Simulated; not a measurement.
**LiF (Fm-3m): Mg_Li, q = +1**

Aim: the structure, spin and electronic states of Mg_Li in LiF (Fm-3m) with charge +1. The model is a cell of 54 host atoms with 1 Li taken out and 1 Mg put in.

Calculated with an electronic-structure code; plane-wave PAW DFT, PBEsol; relaxation and single points of a defect supercell at fixed charge in a uniform background.

## (1) Set-up

The cell holds 54 atoms: 26 Li, 27 F and 1 Mg. Cell: a = 8.499 Å, b = 8.499 Å, c = 8.499 Å, α = 60.0°, β = 60.0°, γ = 60.0°. It derives from LiF (space group Fm-3m). Nearest the centre at fractional (0.667, 0.667, 0.333): Mg51 at 0.00 Å, F28 at 2.00 Å, F34 at 2.00 Å, F32 at 2.00 Å, F44 at 2.00 Å, F46 at 2.00 Å, F50 at 2.00 Å, Li13 at 2.83 Å. The cell carries charge +1.

The host's dielectric constants go in as inputs: 2.09 for the electrons alone, 9.46 with the ions, from a response run on this crystal (DFPT, PBEsol) at that run's own cell.

The cell's shortest repeat is 8.5 Å.

## (2) Relaxing the atoms, PBEsol

Random displacements of about 0.05 Å break the site symmetry at the start, so that the relaxation can reach a distorted minimum if there is one. Forces are taken at one point at (¼, ¼, ¼). The cell holds 1 electron fewer than the neutral one, with a uniform background that keeps it neutral on the whole.

The input, qp1.relax/input.yaml:

```yaml
crystal:
  lattice:
    - [0.0, 6.00988155, 6.00988155]
    - [6.00988155, 0.0, 6.00988155]
    - [6.00988155, 6.00988155, 0.0]
  atoms:
    - { symbol: Li, position: [0.0, 0.0, 0.0] }
    - { symbol: F, position: [0.16666667, 0.16666667, 0.16666667] }
    - { symbol: Li, position: [0.0, 0.0, 0.33333333] }
    - { symbol: F, position: [0.16666667, 0.16666667, 0.5] }
    - { symbol: Li, position: [0.0, 0.0, 0.66666667] }
    - { symbol: F, position: [0.16666667, 0.16666667, 0.83333333] }
    - { symbol: Li, position: [0.0, 0.33333333, 0.0] }
    - { symbol: F, position: [0.16666667, 0.5, 0.16666667] }
    - { symbol: Li, position: [0.0, 0.33333333, 0.33333333] }
    - { symbol: F, position: [0.16666667, 0.5, 0.5] }
    - { symbol: Li, position: [0.0, 0.33333333, 0.66666667] }
    - { symbol: F, position: [0.16666667, 0.5, 0.83333333] }
    - { symbol: Li, position: [0.0, 0.66666667, 0.0] }
    - { symbol: F, position: [0.16666667, 0.83333333, 0.16666667] }
    - { symbol: Li, position: [0.0, 0.66666667, 0.33333333] }
    - { symbol: F, position: [0.16666667, 0.83333333, 0.5] }
    - { symbol: Li, position: [0.0, 0.66666667, 0.66666667] }
    - { symbol: F, position: [0.16666667, 0.83333333, 0.83333333] }
    - { symbol: Li, position: [0.33333333, 0.0, 0.0] }
    - { symbol: F, position: [0.5, 0.16666667, 0.16666667] }
    - { symbol: Li, position: [0.33333333, 0.0, 0.33333333] }
    - { symbol: F, position: [0.5, 0.16666667, 0.5] }
    - { symbol: Li, position: [0.33333333, 0.0, 0.66666667] }
    - { symbol: F, position: [0.5, 0.16666667, 0.83333333] }
    - { symbol: Li, position: [0.33333333, 0.33333333, 0.0] }
    - { symbol: F, position: [0.5, 0.5, 0.16666667] }
    - { symbol: Li, position: [0.33333333, 0.33333333, 0.33333333] }
    - { symbol: F, position: [0.5, 0.5, 0.5] }
    - { symbol: Li, position: [0.33333333, 0.33333333, 0.66666667] }
    - { symbol: F, position: [0.5, 0.5, 0.83333333] }
    - { symbol: Li, position: [0.33333333, 0.66666667, 0.0] }
    - { symbol: F, position: [0.5, 0.83333333, 0.16666667] }
    - { symbol: Li, position: [0.33333333, 0.66666667, 0.33333333] }
    - { symbol: F, position: [0.5, 0.83333333, 0.5] }
    - { symbol: Li, position: [0.33333333, 0.66666667, 0.66666667] }
    - { symbol: F, position: [0.5, 0.83333333, 0.83333333] }
    - { symbol: Li, position: [0.66666667, 0.0, 0.0] }
    - { symbol: F, position: [0.83333333, 0.16666667, 0.16666667] }
    - { symbol: Li, position: [0.66666667, 0.0, 0.33333333] }
    - { symbol: F, position: [0.83333333, 0.16666667, 0.5] }
    - { symbol: Li, position: [0.66666667, 0.0, 0.66666667] }
    - { symbol: F, position: [0.83333333, 0.16666667, 0.83333333] }
    - { symbol: Li, position: [0.66666667, 0.33333333, 0.0] }
    - { symbol: F, position: [0.83333333, 0.5, 0.16666667] }
    - { symbol: Li, position: [0.66666667, 0.33333333, 0.33333333] }
    - { symbol: F, position: [0.83333333, 0.5, 0.5] }
    - { symbol: Li, position: [0.66666667, 0.33333333, 0.66666667] }
    - { symbol: F, position: [0.83333333, 0.5, 0.83333333] }
    - { symbol: Li, position: [0.66666667, 0.66666667, 0.0] }
    - { symbol: F, position: [0.83333333, 0.83333333, 0.16666667] }
    - { symbol: Mg, position: [0.66666667, 0.66666667, 0.33333333] }
    - { symbol: F, position: [0.83333333, 0.83333333, 0.5] }
    - { symbol: Li, position: [0.66666667, 0.66666667, 0.66666667] }
    - { symbol: F, position: [0.83333333, 0.83333333, 0.83333333] }
  host:
    repeats: [3, 3, 3]
    atoms:
      - { symbol: Li, position: [0.0, 0.0, 0.0] }
      - { symbol: F, position: [0.5, 0.5, 0.5] }
total_charge: 1
basis:
  ecutwfc: 420
  xc_grid: 2
hamiltonian:
  xc: pbesol
  pseudopotentials: { kind: paw, paw: { folder: soft_1 }, xc_functional: pbe }
kpoints:
  mp_grid: { grid: [1, 1, 1], shift: [0.25, 0.25, 0.25] }
scf:
  occupations: { method: fixed }
  max_iter: 80
output:
  forces: true
  charged_corrections:
    epsilon: 2.09
    static_epsilon: 9.46
    defect_position: [0.666667, 0.666667, 0.333333]
relax:
  f_tol: 0.02
  max_steps: 80
  random_displacement: { amplitude: 0.05, seed: 6237 }
checkpoint:
  write: "../qp1.relax.run"
  compress: false
  write_wavefunctions: true
  write_every: 100000
```

On the command line:

```console
$ dft run input.yaml --threads 4 --pin off --max-ram 7536MiB --backend cpu --events-out ev --progress --plain --runs-dir out
```

Numbers of over 12 decimals in the logs are rounded to 6 here.

The log of the run:

```text
[... repeated set-up lines and file paths are left out, and long positions are rounded to six places ...]
Engine: dft, aarch64-unknown-linux-gnu
Pseudopotentials: kind: paw
Pseudopotential: Li, paw, valence charge 3, recommended cutoff 420 eV (normal), soft_1/Li.paw
Pseudopotential: F, paw, valence charge 7, recommended cutoff 420 eV (normal), soft_1/F.paw
Pseudopotential: Mg, paw, valence charge 10, recommended cutoff 420 eV (normal), soft_1/Mg.paw
Functional definition: PBEsol
  exchange = pbesol_x
  correlation = pbesol_c
Crystal: 54 atoms, lattice volume = 434.138 Å³
Basis set: ecut = 420 eV, 8441 PW (Γ), exchange–correlation on 120×120×120 points (8 copies of the dense FFT grid, shifted against one another)
Bands: 192, of which v1, the nominal top of the filled ones, is band 138 counted from 1 (137 counted from 0)
Symmetry: 1 space group operations
k-points: 1
Non-local potential: Li, projectors of the file, l = 0: 3, l = 1: 2, l = 2: 1
Non-local potential: F, projectors of the file, l = 0: 2, l = 1: 2, l = 2: 1
Non-local potential: Mg, projectors of the file, l = 0: 3, l = 1: 2, l = 2: 1
PAW form: soft (Blöchl's): semilocal exchange-correlation on the pseudo side does not see the compensation charge
PAW frozen core: F, regenerated for the run's functional, and the local potential with it (the file was generated under x = pbe(κ = 0.804, μ = 0.219515), c = pbe(β = 0.066725))
PAW frozen core: Mg, regenerated for the run's functional, and the local potential with it (the file was generated under x = pbe(κ = 0.804, μ = 0.219515), c = pbe(β = 0.066725))
PAW one-centre angular grid: Li, 110 points (default); XC on 64 Gauss nodes
PAW one-centre angular grid: F, 110 points (default); XC on 64 Gauss nodes
PAW one-centre angular grid: Mg, 110 points (default); XC on 64 Gauss nodes
Initial density: superposition of atomic densities (chi_scale 0.1, normalization cell, long waves kept (reshape's long-wave potential 0.43 eV rms))
Initial wavefunctions: pseudopotential atomic-orbital guess
Functional: x = pbesol(κ = 0.804, μ = 0.123457), c = pbesol(β = 0.046)
SCF iter   1: F=—  HF=-28889.579735 eV  |F-HF|=—  |Δ(HF+E_count)|=         —  Δρ=7.43e-2  dr2=1.44e1  ethr=3.10e-3  ⟨swp⟩=4.0  Hψ=581  notcnv=0  defer=48
preconditioner: auto → Resta (q_TF=auto, 2.530 Å⁻¹)  ε∞=2.8  [insulator: Δε(μ)=6.583 eV  Ē_g=19.633 eV  n_scr=112 (ndim 8)  ℏωp=26.2 eV  f_vac=0.000  ε∞_Penn≈2.8]
SCF iter   2: F=—  HF=-28890.591414 eV  |F-HF|=—  |Δ(HF+E_count)|=    1.01e0  Δρ=3.89e-2  dr2=3.92e0  ethr=3.10e-3  ⟨swp⟩=3.0  Hψ=347  notcnv=0  defer=50
SCF iter   3: F=—  HF=-28891.230572 eV  |F-HF|=—  |Δ(HF+E_count)|=   6.39e-1  Δρ=1.57e-2  dr2=6.30e-1  ethr=1.42e-3  ⟨swp⟩=3.0  Hψ=293  notcnv=0  defer=51
SCF iter   4: F=—  HF=-28891.147787 eV  |F-HF|=—  |Δ(HF+E_count)|=   8.28e-2  Δρ=2.35e-3  dr2=1.65e-2  ethr=2.28e-4  ⟨swp⟩=2.0  Hψ=340  notcnv=0  defer=52
SCF iter   5: F=—  HF=-28891.161253 eV  |F-HF|=—  |Δ(HF+E_count)|=   1.35e-2  Δρ=6.71e-4  dr2=9.73e-4  ethr=5.97e-6  ⟨swp⟩=2.0  Hψ=287  notcnv=0  defer=52
SCF iter   6: F=—  HF=-28891.163018 eV  |F-HF|=—  |Δ(HF+E_count)|=   1.76e-3  Δρ=4.27e-4  dr2=4.19e-4  ethr=3.52e-7  ⟨swp⟩=2.0  Hψ=256  notcnv=0  defer=52
SCF iter   7: F=—  HF=-28891.162912 eV  |F-HF|=—  |Δ(HF+E_count)|=   1.05e-4  Δρ=4.66e-5  dr2=4.41e-6  ethr=1.52e-7  ⟨swp⟩=2.0  Hψ=251  notcnv=0  defer=52
SCF iter   8: F=-28891.162923 eV  HF=-28891.162923 eV  |F-HF|=1.54e-7  |Δ(HF+E_count)|=   1.03e-5  Δρ=1.06e-5  dr2=2.76e-7  ethr=1.60e-9  ⟨swp⟩=3.0  Hψ=472  notcnv=0
SCF 1 converged in 8 iterations: F = -28891.162923 eV  dr2 = 2.76e-7
  greatest PAW one-centre occupation: 1.000 electrons in one spin orbital (limit 2), on the Mg atom at site 50 (counted from 0), in its partial waves of l = 0
relax step   1: F+E_penalty+E_count = -28891.16292254 eV  Δ(F+E_penalty+E_count) = +0.000e0 eV  max|allowed force component| = 1.006e0 eV/Å  Δτ_max = 0.0000 Å  (8 SCF iters, dr2 threshold 1.00e-5 eV, accepted)
[... the SCF cycles and remarks between the steps are left out from here to the last step ...]
relax step   2: F+E_penalty+E_count = -28891.72768908 eV  Δ(F+E_penalty+E_count) = -5.648e-1 eV  max|allowed force component| = 5.796e-1 eV/Å  Δτ_max = 0.0650 Å  (5 SCF iters, dr2 threshold 6.32e-5 eV, accepted)
relax step   3: F+E_penalty+E_count = -28892.03212325 eV  Δ(F+E_penalty+E_count) = -3.044e-1 eV  max|allowed force component| = 4.064e-2 eV/Å  Δτ_max = 0.0827 Å  (5 SCF iters, dr2 threshold 2.10e-5 eV, accepted)
SCF iter   1: F=—  HF=-28892.033643 eV  |F-HF|=—  |Δ(HF+E_count)|=         —  Δρ=1.23e-3  dr2=3.29e-3  ethr=1.14e-5  ⟨swp⟩=5.0  Hψ=453  notcnv=0  defer=52
SCF iter   2: F=—  HF=-28892.034178 eV  |F-HF|=—  |Δ(HF+E_count)|=   5.35e-4  Δρ=6.36e-4  dr2=9.73e-4  ethr=1.19e-6  ⟨swp⟩=1.0  Hψ=200  notcnv=0  defer=52
SCF iter   3: F=—  HF=-28892.034425 eV  |F-HF|=—  |Δ(HF+E_count)|=   2.47e-4  Δρ=1.63e-4  dr2=7.10e-5  ethr=3.53e-7  ⟨swp⟩=2.0  Hψ=281  notcnv=0  defer=51
SCF iter   4: F=—  HF=-28892.034778 eV  |F-HF|=—  |Δ(HF+E_count)|=   3.52e-4  Δρ=3.80e-5  dr2=3.67e-6  ethr=2.57e-8  ⟨swp⟩=2.0  Hψ=254  notcnv=0  defer=45
SCF iter   5: F=—  HF=-28892.034780 eV  |F-HF|=—  |Δ(HF+E_count)|=   1.79e-6  Δρ=8.25e-6  dr2=1.71e-7  ethr=1.33e-9  ⟨swp⟩=2.0  Hψ=248  notcnv=0  defer=45
SCF iter   6: F=-28892.034780 eV  HF=-28892.034780 eV  |F-HF|=3.94e-8  |Δ(HF+E_count)|=   1.29e-7  Δρ=4.76e-6  dr2=5.24e-8  ethr=3.62e-11  ⟨swp⟩=3.0  Hψ=472  notcnv=0
SCF 4 converged in 6 iterations: F = -28892.034780 eV  dr2 = 5.24e-8
relax step   4: F+E_penalty+E_count = -28892.03477962 eV  Δ(F+E_penalty+E_count) = -2.656e-3 eV  max|allowed force component| = 1.906e-2 eV/Å  Δτ_max = 0.0129 Å  (6 SCF iters, accepted)
NSCF: frozen V_eff on 1 k-points
the band table was solved once a step of the walk had ended and its energy, with any forces and stress, was formed, with the checks that follow a solve (924 applications of the Hamiltonian). They found nothing against the state; [...]
SCF converged after 6 iterations
Free energy (F): -28892.034780 eV
Harris-Foulkes:  -28892.034780 eV  (|F-HF|=3.94e-8)
Internal energy: -28892.034780 eV  (E = F + TS)
E sigma→0 (E₀):  -28892.034780 eV
Fermi energy:    1.239559 eV
--- Per-component energies (eV) ---
  E_band       = -3360.526184
  E_kinetic    = 5872.250200
  E_local      = -19121.088621  (includes V_loc(G=0)·N_el)
  E_nonlocal   = 2053.184138
  E_hartree    = 6640.707711
  E_xc         = -2329.210882
  E_vxc        = -3009.043336  (∫ρ·V_xc dr)
  E_paw        = -6230.701984  (= ΣΔE_a)
  E_vpaw       = -2437.289500  (= ΣTr[D̂ρ^β])
  E_aug_tail   = 0.025976  (compensation charges beyond the density's cutoff)
  E_ewald      = -15778.406132
  E_core_change = 1.204814  (= ΣΔE_core)
  E_smearing   = -0.000000  (= −TS)
  E_closure    = 0.000000  (closes the sum)
  E_deformation_potential = 15.964773  (in the stress; not in F)
  Σ components = -28892.034780   (vs F -28892.034780, Δ=0.00e0)
--- Forces (eV/Å), atoms counted from 1 ---
  atom   1  Li    -0.00021907    -0.00022815     0.00270174
  atom   2  F      0.00003042     0.00035087    -0.00033913
  [... 25 atoms left out ...]
  atom  28  F      0.00042407     0.00018611    -0.01855525
  [... 3 atoms left out ...]
  atom  32  F     -0.00017311    -0.01905644    -0.00055530
  [... 1 atom left out ...]
  atom  34  F      0.01860506    -0.00011557    -0.00014036
  atom  35  Li     0.00168276     0.00016055    -0.00118835
  [... 8 atoms left out ...]
  atom  44  F     -0.01864185    -0.00031648     0.00000456
  [... 1 atom left out ...]
  atom  46  F      0.00035131     0.01821261    -0.00003179
  atom  47  Li     0.00014499     0.00001771    -0.00009712
  [... 2 atoms left out ...]
  atom  50  F     -0.00013647    -0.00042990     0.01830833
  atom  51  Mg    -0.00005419    -0.00047725    -0.00040194
  [... 1 atom left out ...]
  atom  53  Li     0.00167160     0.00179611     0.00049709
  [... 1 atom left out ...]
  max |Σ_I F_I| component: 3.88e-6 eV/Å
--- Charged-cell corrections in eV (Makov–Payne, q = +1.000 e, ε = 9.460) ---
  F (periodic)     = -28892.034780  (uncorrected; the corrections below are reported, never added to it)
  E_corr1          = +0.290309  (monopole, q²α_M/2εL)
  F Makov-Payne    = -28891.744470  (F + E_corr1; no measured alignment; for a localised charge, not one spread in a band: unchecked)
  no potential alignment in this run, which stands beside a crystal: run the host's input off dft write-host-input, and read the two finished runs by dft place-levels (neither reads a slab, a wire or a sheet, whose cell leaves a vacuum)
--- Band table (eV) ---
  k-point 0: bands = ["-69.1622", "-38.8692", "-38.8509", "-38.8454", [... 184 left out ...] "18.5305", "18.5800", "18.5802", "19.0839"]
--- Relaxed structure (4 steps of the walk, 4 accepted, 0 SCFs on fresh bases) ---
  F+E_penalty+E_count = -28892.03477962 eV   max|allowed force component| = 1.906e-2 eV/Å
  atoms:
    - { symbol: Li, position: [0.001248, 0.002480, -0.001118] }
    - { symbol: F, position: [0.165734, 0.166991, 0.167304] }
    [... 25 atoms left out ...]
    - { symbol: F, position: [0.502150, 0.503352, 0.497960] }
    [... 3 atoms left out ...]
    - { symbol: F, position: [0.502160, 0.830580, 0.170768] }
    [... 1 atom left out ...]
    - { symbol: F, position: [0.502152, 0.830568, 0.497987] }
    - { symbol: Li, position: [0.323229, 0.666953, 0.676875] }
    [... 8 atoms left out ...]
    - { symbol: F, position: [0.829368, 0.503346, 0.170780] }
    [... 1 atom left out ...]
    - { symbol: F, position: [0.829377, 0.503331, 0.498002] }
    - { symbol: Li, position: [0.665757, 0.324356, 0.676985] }
    [... 2 atoms left out ...]
    - { symbol: F, position: [0.829382, 0.830570, 0.170788] }
    - { symbol: Mg, position: [0.665776, 0.666957, 0.334382] }
    [... 1 atom left out ...]
    - { symbol: Li, position: [0.665759, 0.666979, 0.676926] }
    [... 1 atom left out ...]
```

It took 15 s on 4 threads of Arm Neoverse V1, shared host; peak memory 0.81 GiB.

Relaxation path:

```tsv
step	energy less that of the first step (eV)	largest force component (eV/Å)
1	0.0000	1.0055
2	-0.5648	0.5796
3	-0.8692	0.0406
4	-0.8719	0.0191
```

The atoms that moved most (Å, from the sites as typed, ahead of the random displacement, the mean shift of all atoms taken out):

```tsv
atom	dx	dy	dz	length
Li47	0.000	0.056	-0.056	0.079
Li15	0.000	0.055	0.056	0.079
Li49	-0.055	-0.056	0.000	0.079
Li39	0.056	0.000	0.056	0.079
Li13	-0.055	0.000	0.055	0.078
Li45	-0.055	0.000	-0.056	0.078
Li53	0.055	0.055	0.000	0.078
Li33	0.000	-0.056	-0.055	0.078
```

The largest force component ends at 0.0191 eV/Å, within the tolerance of 0.02 eV/Å. The energy fell by 0.87 eV, counted from the randomly displaced start.

Neighbours of Mg51 at the end:

```tsv
atom	distance (Å)
F44	1.967
F34	1.967
F50	1.967
F46	1.967
F32	1.967
F28	1.967
Li35	2.911
Li9	2.911
Li13	2.911
Li53	2.911
Li15	2.911
Li37	2.911
Li39	2.912
Li45	2.912
Li21	2.912
Li33	2.912
```

(Part 1 of 2 ends here.)

[Logs are printed without paths, hosts, clocks, repeated set-up lines and the standing remarks that a program may print on its own settings, such as how far it seeks lower states.]

[Hosts, paths, dates, database ids (printed as entryN), source tags and the programs' standing remarks are cut or masked in the printed files.]

[A defect's name tells the site on which it was built; relaxed atoms can leave that site.]

[For some hosts the program warned that the k-mesh of the response run may be too coarse for force constants and the static dielectric constant; such warnings are not shown here.]
